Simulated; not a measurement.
**WS2 (Tungstenite): what the settings do to the optical spectrum**

How far do the settings move the optical read-outs of WS2 (Tungstenite)? The cell comes from an older database entry, whose edges can differ from later determinations, mostly by under a per cent.

Program: an electronic-structure code. Level of theory: DFT, PBE, plane-wave PAW, default files, scalar-relativistic, independent-particle optical response without local fields. Results are calculated unless marked as measured.

The database entry behind the starting cell differs from later determinations by our own check (an axis about 1.4 % long against later determinations), so it need not match the best structure at ambient conditions.

### Step 1. Starting point

Symmetry: P6_3/mmc, No. 194, hexagonal system. The conventional cell has a = 3.180 Å, b = 3.180 Å, c = 12.500 Å, α = 90.00°, β = 90.00°, γ = 120.00°. Nearest to W lie 6 S at 2.41 Å. S has 3 W at 2.41 Å nearest. Farther neighbours and most contacts between anions are not listed.

### Step 2. Spectrum

The spectrum is a sum over vertical transitions between filled and empty bands at the fixed density, so many empty bands are needed.

Input file input.yaml:

```yaml
crystal:
  lattice:
    - [3.18, 0.0, 0.0]
    - [-1.59, 2.753960784, 0.0]
    - [0.0, 0.0, 12.5]
  atoms:
    - { symbol: W, position: [0.6666666667, 0.3333333333, 0.75] }
    - { symbol: W, position: [0.3333333333, 0.6666666667, 0.25] }
    - { symbol: S, position: [0.6666666667, 0.3333333333, 0.375] }
    - { symbol: S, position: [0.3333333333, 0.6666666667, 0.875] }
    - { symbol: S, position: [0.6666666667, 0.3333333333, 0.125] }
    - { symbol: S, position: [0.3333333333, 0.6666666667, 0.625] }
kpoints:
  mp_grid: { grid: [9, 9, 2] }
scf:
  occupations: { method: fixed }
hamiltonian:
  xc: pbe
  pseudopotentials: { kind: paw }
output:
  optics:
    e_range: [0, 14]
    de: 0.05
    sigma: 0.1
    nscf_kmesh: { grid: [9, 9, 2] }
    bands: { spectra_wanted_up_to: 14 }
```

Run with:

```console
dft run input.yaml --threads 4 --pin off --max-ram 8192MiB --backend cpu --events-out ev --progress --plain --runs-dir out
```

Numbers of over 12 decimals in the logs are rounded to 6 here.

Log:

```text
[...]
Crystal: 6 atoms, lattice volume = 109.470 Å³
Basis set: ecut = 420 eV, 2129 PW (Γ)
Bands: 32, of which v1, the nominal top of the filled ones, is band 26 counted from 1 (25 counted from 0)
[...]
Space group: P63/mmc (ITA 194), of the structure as read, at distance tolerance 4.8e-5 Å
k-points: 24 of 162
[...]
preconditioner: auto → Resta (q_TF=auto, 2.410 Å⁻¹)  ε∞=7.5  [insulator: Δε(μ)=1.137 eV  Ē_g=8.378 eV  n_scr=26 (ndim 8)  ℏωp=21.3 eV  f_vac=0.025  ε∞_Penn≈7.5]
[...]
SCF 1 converged in 9 iterations: F = -24382.799755 eV  dr2 = 1.21e-12
[...]
SCF converged after 9 iterations
Free energy (F): -24382.799755 eV
[...]
Fermi energy:    11.265513 eV
[...]
(head of the table of spectra)
# eps_inf(xx yy zz) = 14.432461 14.432461 8.834985
# eps_inf_bands = all
# eps_inf_summed_bands(xx yy zz) = 14.381947 14.381947 8.786957
# eps_inf_completed(xx yy zz) = 14.432461 14.432461 8.834985
# k_sum = mesh_cells
# eps2_relative_error = 0.0006
# eps_inf_relative_error = 0.0038
# f_sum_n_eff(xx yy zz) = 42.390795 42.390795 42.752648 of n_electrons = 52.000000
# f_sum_n_eff_momentum_only(xx yy zz) = 44.369274 44.369274 44.621123
# n_bands = 66
# n_bands_set_by = photon_energy
# valid_up_to_ev = 19.447405
# evaluated_top_ev = 98.000000
# all_electron_strengths = true
# band_completion = completed
# lanczos_steps = 7
# wanted_up_to_ev = 14.000000
# change_inside_cells = 0.0004 (estimated)
```

Run time: 57 s. Hardware: 4 threads of Arm Neoverse V1, shared host; peak memory 1.1 GiB.

Numbers from this step:

```
electronic dielectric constant ε∞, mean over x, y and z (by symmetry where fewer were run)                                                          : 12.57
absorption onset, first axis (α over 10⁴ cm⁻¹, or the direct gap if that lies higher)                                                               : 1.739 eV
main peak of Im epsilon, first axis                                                                                                                 : 2.733 eV
photocurrent from vertical transitions in a film 500 nm thick on a perfect mirror (two passes), AM1.5G, no front reflection, all carriers collected : 21.36 mA/cm²
least direct gap on the mesh                                                                                                                        : 1.739 eV
bands summed                                                                                                                                        : 66
spectra valid up to                                                                                                                                 : 19.45 eV
program's estimate of the k-sum error in Im epsilon                                                                                                 : 0.06 %
electrons in the f-sum                                                                                                                              : 42.39
```

Table of Im ε by photon energy; read off at these points:

```tsv
photon energy (eV)	E ∥ x or y	E ∥ z
1.50	5.4e-4	0
2.00	6.93	0.00365
2.50	14.1	0.623
2.75	23.4	2.71
3.00	20.4	4.20
3.50	17.1	3.84
4.00	9.41	3.57
4.50	15.5	7.20
4.60	16.6	6.21
5.00	13.3	10.4
5.50	10.5	13.5
6.00	10.8	20.0
6.10	10.3	21.1
6.50	8.94	11.5
7.00	6.91	6.86
7.50	5.89	6.05
8.00	4.07	7.80
8.50	4.80	10.4
8.80	4.04	12.6
9.00	3.81	12.3
9.50	4.56	7.93
10.00	4.38	7.98
10.50	3.78	5.29
11.00	4.19	4.17
11.50	4.53	3.78
12.00	2.99	2.74
12.50	2.97	2.10
13.00	2.70	1.76
13.50	2.26	1.65
14.00	2.36	2.22
```

### Step 3. Scissors of 0.4 eV

A scissors shift moves all empty bands up rigidly, as a cheap stand-in for the quasiparticle correction.

Changes to input.yaml since step 2:

```diff
@@ -24,2 +24,3 @@
     sigma: 0.1
+    scissors: 0.4
     nscf_kmesh: { grid: [9, 9, 2] }
```

Log:

```text
[...]
Crystal: 6 atoms, lattice volume = 109.470 Å³
Basis set: ecut = 420 eV, 2129 PW (Γ)
Bands: 32, of which v1, the nominal top of the filled ones, is band 26 counted from 1 (25 counted from 0)
[...]
k-points: 24 of 162
[...]
SCF 1 converged in 9 iterations: F = -24382.799755 eV  dr2 = 1.21e-12
[...]
SCF converged after 9 iterations
Free energy (F): -24382.799755 eV
[...]
Fermi energy:    11.265513 eV
[...]
(head of the table of spectra)
# eps_inf(xx yy zz) = 13.166643 13.166643 8.343176
# eps_inf_bands = all
# eps_inf_summed_bands(xx yy zz) = 13.114916 13.114916 8.294515
# eps_inf_completed(xx yy zz) = 13.166643 13.166643 8.343176
# k_sum = mesh_cells
# eps2_relative_error = 0.0006
# eps_inf_relative_error = 0.0039
# f_sum_n_eff(xx yy zz) = 42.263349 42.263349 42.650570 of n_electrons = 52.000000
# f_sum_n_eff_momentum_only(xx yy zz) = 44.263826 44.263826 44.538230
# n_bands = 65
# n_bands_set_by = photon_energy
# valid_up_to_ev = 19.668922
# evaluated_top_ev = 98.350000
# all_electron_strengths = true
# band_completion = completed
# lanczos_steps = 7
# wanted_up_to_ev = 14.000000
# change_inside_cells = 0.0004 (estimated)
```

The job ended after 52 s (4 threads; peak memory 1.1 GiB).

Read-outs, printed or worked out from the files:

```
electronic dielectric constant ε∞, mean over x, y and z (by symmetry where fewer were run)                                                          : 11.56
absorption onset, first axis (α over 10⁴ cm⁻¹, or the direct gap if that lies higher)                                                               : 2.139 eV
main peak of Im epsilon, first axis                                                                                                                 : 3.133 eV
photocurrent from vertical transitions in a film 500 nm thick on a perfect mirror (two passes), AM1.5G, no front reflection, all carriers collected : 11.72 mA/cm²
least direct gap on the mesh                                                                                                                        : 2.139 eV
bands summed                                                                                                                                        : 65
spectra valid up to                                                                                                                                 : 19.67 eV
electrons in the f-sum                                                                                                                              : 42.26
```

The runs together, line E ∥ x or y. Im ε, E ∥ x or y against photon energy; read off at these points:

```tsv
photon energy (eV)	base run	scissors of 0.4 eV
1.500	5.4e-4	0
1.750	1.73	0
2.000	6.93	0.0456
2.250	6.84	4.64
2.500	14.1	6.68
2.750	23.4	9.02
3.000	20.4	19.8
3.150	19.8	23.4
3.250	19.1	22.2
3.500	17.1	19.9
3.750	14.1	18.0
4.000	9.41	16.1
4.250	13.4	11.8
4.500	15.5	11.0
4.600	16.6	12.9
4.750	15.3	14.5
5.000	13.3	16.6
5.250	11.4	14.7
5.500	10.5	12.1
5.750	10.1	11.2
6.000	10.8	10.1
6.250	9.63	10.4
6.500	8.94	10.3
6.750	8.50	9.61
7.000	6.91	8.47
7.250	6.40	8.16
7.500	5.89	6.44
7.750	5.15	6.11
8.000	4.07	5.58
8.250	4.34	4.88
8.500	4.80	3.81
8.750	4.19	4.72
9.000	3.81	4.64
9.250	3.81	3.93
9.500	4.56	3.82
9.750	4.86	3.99
10.000	4.38	4.78
10.250	3.93	4.74
10.500	3.78	4.21
10.750	4.10	3.80
11.000	4.19	3.91
11.250	5.37	3.92
11.500	4.53	4.81
11.750	3.73	5.17
12.000	2.99	4.19
12.250	3.08	3.42
12.500	2.97	2.91
12.750	2.95	3.12
13.000	2.70	2.93
13.250	2.58	2.73
13.500	2.26	2.75
13.750	2.18	2.49
14.000	2.36	2.14
```

ε∞ goes from 12.6 to 11.6, the least direct gap goes from 1.74 to 2.14 eV, the onset goes from 1.74 to 2.14 eV and the main peak goes from 2.73 to 3.13 eV, at about the same cost.

### Step 4. Scissors of 0.8 eV

The gap is opened by hand; the transitions move up and the static response falls.

Changes to input.yaml since step 3:

```diff
@@ -24,3 +24,3 @@
     sigma: 0.1
-    scissors: 0.4
+    scissors: 0.8
     nscf_kmesh: { grid: [9, 9, 2] }
```

Log:

```text
[...]
Crystal: 6 atoms, lattice volume = 109.470 Å³
Basis set: ecut = 420 eV, 2129 PW (Γ)
Bands: 32, of which v1, the nominal top of the filled ones, is band 26 counted from 1 (25 counted from 0)
[...]
k-points: 24 of 162
[...]
SCF 1 converged in 9 iterations: F = -24382.799755 eV  dr2 = 1.21e-12
[...]
SCF converged after 9 iterations
Free energy (F): -24382.799755 eV
[...]
Fermi energy:    11.265513 eV
[...]
(head of the table of spectra)
# eps_inf(xx yy zz) = 12.148878 12.148878 7.917586
# eps_inf_bands = all
# eps_inf_summed_bands(xx yy zz) = 12.096210 12.096210 7.867844
# eps_inf_completed(xx yy zz) = 12.148878 12.148878 7.917586
# k_sum = mesh_cells
# eps2_relative_error = 0.0006
# eps_inf_relative_error = 0.0039
# f_sum_n_eff(xx yy zz) = 42.148520 42.148520 42.534570 of n_electrons = 52.000000
# f_sum_n_eff_momentum_only(xx yy zz) = 44.162459 44.162459 44.443620
# n_bands = 64
# n_bands_set_by = photon_energy
# valid_up_to_ev = 19.112458
# evaluated_top_ev = 97.450000
# all_electron_strengths = true
# band_completion = completed
# lanczos_steps = 7
# wanted_up_to_ev = 14.000000
# change_inside_cells = 0.0004 (estimated)
```

Wall time 52 s (4 threads); peak memory 1.1 GiB.

Numbers from this step:

```
electronic dielectric constant ε∞, mean over x, y and z (by symmetry where fewer were run)                                                          : 10.74
absorption onset, first axis (α over 10⁴ cm⁻¹, or the direct gap if that lies higher)                                                               : 2.539 eV
main peak of Im epsilon, first axis                                                                                                                 : 3.534 eV
photocurrent from vertical transitions in a film 500 nm thick on a perfect mirror (two passes), AM1.5G, no front reflection, all carriers collected : 5.738 mA/cm²
least direct gap on the mesh                                                                                                                        : 2.539 eV
bands summed                                                                                                                                        : 64
spectra valid up to                                                                                                                                 : 19.11 eV
electrons in the f-sum                                                                                                                              : 42.15
```

The runs together, line E ∥ x or y. Table of Im ε, E ∥ x or y by photon energy; read off at these points:

```tsv
photon energy (eV)	base run	scissors of 0.8 eV
1.50	5.4e-4	0
2.00	6.93	0
2.50	14.1	0.731
2.75	23.4	6.69
3.00	20.4	6.51
3.50	17.1	23.3
4.00	9.41	19.5
4.50	15.5	14.9
4.60	16.6	13.0
5.00	13.3	12.9
5.40	11.0	16.6
5.50	10.5	15.9
6.00	10.8	11.5
6.50	8.94	9.99
7.00	6.91	9.83
7.50	5.89	8.45
8.00	4.07	6.44
8.50	4.80	5.25
9.00	3.81	4.10
9.50	4.56	4.35
10.00	4.38	3.79
10.50	3.78	4.86
11.00	4.19	4.02
11.50	4.53	4.13
12.00	2.99	5.32
12.50	2.97	3.89
13.00	2.70	3.01
13.50	2.26	3.00
14.00	2.36	2.64
```

ε∞ goes from 12.6 to 10.7, the least direct gap goes from 1.74 to 2.54 eV, the onset goes from 1.74 to 2.54 eV and the main peak goes from 2.73 to 3.53 eV, at about the same cost.

### Step 5. Scissors of 1.2 eV

Changes to input.yaml since step 4:

```diff
@@ -24,3 +24,3 @@
     sigma: 0.1
-    scissors: 0.8
+    scissors: 1.2
     nscf_kmesh: { grid: [9, 9, 2] }
```

Log:

```text
[...]
Crystal: 6 atoms, lattice volume = 109.470 Å³
Basis set: ecut = 420 eV, 2129 PW (Γ)
Bands: 32, of which v1, the nominal top of the filled ones, is band 26 counted from 1 (25 counted from 0)
[...]
k-points: 24 of 162
[...]
SCF 1 converged in 9 iterations: F = -24382.799755 eV  dr2 = 1.21e-12
[...]
SCF converged after 9 iterations
Free energy (F): -24382.799755 eV
[...]
Fermi energy:    11.265513 eV
[...]
(head of the table of spectra)
# eps_inf(xx yy zz) = 11.307939 11.307939 7.544733
# eps_inf_bands = all
# eps_inf_summed_bands(xx yy zz) = 11.252926 11.252926 7.491419
# eps_inf_completed(xx yy zz) = 11.307939 11.307939 7.544733
# k_sum = mesh_cells
# eps2_relative_error = 0.0007
# eps_inf_relative_error = 0.0039
# f_sum_n_eff(xx yy zz) = 41.953103 41.953103 42.308378 of n_electrons = 52.000000
# f_sum_n_eff_momentum_only(xx yy zz) = 43.969729 43.969729 44.213980
# n_bands = 62
# n_bands_set_by = photon_energy
# valid_up_to_ev = 17.078131
# evaluated_top_ev = 96.800000
# all_electron_strengths = true
# band_completion = completed
# lanczos_steps = 7
# wanted_up_to_ev = 14.000000
# change_inside_cells = 0.0003 (estimated)
```

The job ended after 50 s (4 threads; peak memory 1.1 GiB; 3.3 min of CPU time).

Read-outs, printed or worked out from the files:

| Property | Result |
| --- | --- |
| electronic dielectric constant ε∞, mean over x, y and z (by symmetry where fewer were run) | 10.05 |
| absorption onset, first axis (α over 10⁴ cm⁻¹, or the direct gap if that lies higher) | 2.939 eV |
| main peak of Im epsilon, first axis | 3.933 eV |
| photocurrent from vertical transitions in a film 500 nm thick on a perfect mirror (two passes), AM1.5G, no front reflection, all carriers collected | 2.211 mA/cm² |
| least direct gap on the mesh | 2.939 eV |
| bands summed | 62 |
| spectra valid up to | 17.08 eV |
| program's estimate of the k-sum error in Im epsilon | 0.07 % |
| electrons in the f-sum | 41.95 |

The runs together, line E ∥ x or y. Im ε, E ∥ x or y against photon energy; read off at these points:

```tsv
photon energy (eV)	base run	scissors of 1.2 eV
1.50	5.4e-4	0
2.00	6.93	0
2.50	14.1	0
2.75	23.4	0.00617
3.00	20.4	3.13
3.50	17.1	7.71
4.00	9.41	22.9
4.50	15.5	18.6
4.60	16.6	17.6
5.00	13.3	13.0
5.50	10.5	13.8
5.80	10.2	16.6
6.00	10.8	14.9
6.50	8.94	11.3
7.00	6.91	10.2
7.50	5.89	9.57
8.00	4.07	8.43
8.50	4.80	6.27
9.00	3.81	5.05
9.50	4.56	4.56
10.00	4.38	4.04
10.50	3.78	3.87
11.00	4.19	4.83
11.50	4.53	3.85
12.00	2.99	4.00
12.50	2.97	5.30
13.00	2.70	3.57
13.50	2.26	3.12
14.00	2.36	2.83
```

ε∞ goes from 12.6 to 10.1, the least direct gap goes from 1.74 to 2.94 eV, the onset goes from 1.74 to 2.94 eV and the main peak goes from 2.73 to 3.93 eV, at about the same cost.

(Part 1 of 2 ends here.)

[Logs are printed without paths, hosts, clocks, repeated set-up lines and the standing remarks that a program may print on its own settings, such as how far it seeks lower states.]

[Hosts, paths, dates, database ids (printed as entryN), source tags and the programs' standing remarks are cut or masked in the printed files.]
